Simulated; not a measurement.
# Fitting and testing ρ(T) of MoP2 (Cmc2_1)

Wanted: a compact model of ρ(T) for MoP2 (Cmc2_1) and a check of it.

The resistivities were computed with an electronic-structure code (DFT PBEsol, scalar-relativistic, plane waves, PAW; PAW set soft_1) from the linearised Boltzmann equation with harmonic phonons, on q 4×4×3, k 12×12×9, scattering 20×20×12; the fit below is done by hand on them.

### 1. What is given

Symmetry: Cmc2_1, No. 36, orthorhombic system. Conventional cell: a = 3.124 Å, b = 11.144 Å, c = 4.951 Å, α = 90.00°, β = 90.00°, γ = 90.00°. Mo on site a has 7 P at 2.47 to 2.48 Å as nearest neighbours. P on site a is surrounded by 1 P at 2.16 Å and 4 Mo at 2.47 Å. P on site a has 1 P at 2.16 Å and 3 Mo at 2.47 to 2.48 Å as nearest neighbours.

This is the relaxed cell of the run, from steps not shown here.

The mean resistivity of the three axes from 50 to 800 K, with one row held back; the colder rows stay outside the fit and test it at the end:

```
T (K)  ρ (μΩ cm)
   50     0.5254
   80      2.707
  100      5.235
  150      14.07
  200      24.34
  273          ?
  300      44.68
  400       63.5
  500      80.77
  600      96.66
  800      125.4
```

The resistivity is not converged: the component that moves most changes by 13 % between the two finest meshes at 300 K.

### 2. The fit

Bloch and Grüneisen's form is ρ(T) = A (T/Θ)⁵ J₅(Θ/T), with J₅(z) the integral of x⁵/((eˣ − 1)(1 − e⁻ˣ)) from 0 to z. It goes as T⁵ far below Θ and as A T/(4Θ) far above. For a trial Θ the best A is the geometric mean of ρ/[(T/Θ)⁵ J₅] over the rows, and the scatter of that ratio measures the fit:

```csv
Θ (K),A (μΩ cm),scatter (%)
284,129.0,45.6
378,204.4,23.5
424,251.1,13.2
472,308.2,6.6
520,374.7,12.9
590,491.2,27.3
708,750.5,50.9
```

The scatter is least at Θ = 472 K, with A = 308.2 μΩ cm (6.6 % r.m.s.).

```csv
T (K),computed,fit
50,0.5254,0.4664
80,2.707,2.971
100,5.235,5.826
150,14.07,14.80
200,24.34,24.33
300,44.68,42.81
400,63.5,60.49
500,80.77,77.70
600,96.66,94.64
800,125.4,128.1
```

### 3. The row held back

At T = 273 K, Θ/T = 1.729, J₅ = 1.901 and (T/Θ)⁵ = 0.06473, so the fit gives 37.92 μΩ cm. The computed value is 39.33 μΩ cm: the fit is off by -3.59 %. Outside its range, at 20 K, it gives 0.00524 against 0.0107 μΩ cm computed, 0.49 times that; at that temperature the run's own test moves by 40 % between meshes in the component that moves most. Among the rows used, the largest miss is +11.3 %, at 100 K.

### 4. Reading Θ and A

Θ = 472 K is 1.39 times ħω_log/k_B (340 K) and 0.61 of the highest phonon frequency (776 K). The high-temperature slope of the fit, A/(4Θ), is 0.163 μΩ cm/K. The same slope from the run's transport coupling and plasma energy, 2π k_B λ_tr/(ħ ε₀ ω_p²) with λ_tr = 0.180, 0.168, 0.158 (xx, yy, zz) and ħω_p = 2.01, 1.70, 2.30 (xx, yy, zz) eV, is 0.177 μΩ cm/K in the mean of the axes, +8.6 % from it. For comparison, the computed rows rise by 0.144 μΩ cm/K between the two hottest.

### 5. Outcome

* Θ: 472 K
* A: 308.2 μΩ cm
* scatter of the fit: 6.6 %
* held-back row at 273 K, fit against computed: 37.92 against 39.33 μΩ cm

**Reading.** Two numbers, Θ = 472 K and A = 308 μΩ cm, hold the computed ρ(T) from 50 to 800 K within 6.58 % r.m.s. and predict the held-back row within 3.59 %. At 20 K, outside the rows fitted, it gives 0.49 times the computed value. The misses are not random: the largest is +11.3 %, at 100 K. So large a scatter means that the form does not describe this metal. By the run's own test the resistivity at 300 K moves by 13 % between its two finest scattering meshes, in the component that moves most. The mean hides an anisotropy: at 300 K the components are 45.4, 58.7, 29.9 (xx, yy, zz) μΩ cm. The relaxed volume lies -2.6 % from the database entry, whose temperature is not recorded here; volume shifts the phonons and ρ. The fit describes the calculation: impurities, thermal expansion, changes of phase and anharmonicity are in neither.

Cost of the run (DFPT phonons and electron-phonon coupling, PBEsol, MoP2, 6 atoms, k-mesh 12×12×9, cutoff 420 eV, q-mesh 4×4×3, dense mesh 20×20×12): 7.8 min of wall time on 1 × NVIDIA GB200 (shared by up to 2 runs) with 16 threads of Arm Neoverse V2, shared host.

[Logs are printed without paths, hosts, clocks, repeated set-up lines and the standing remarks that a program may print on its own settings, such as how far it seeks lower states.]

[Hosts, paths, dates, database ids (printed as entryN), source tags and the programs' standing remarks are cut or masked in the printed files.]
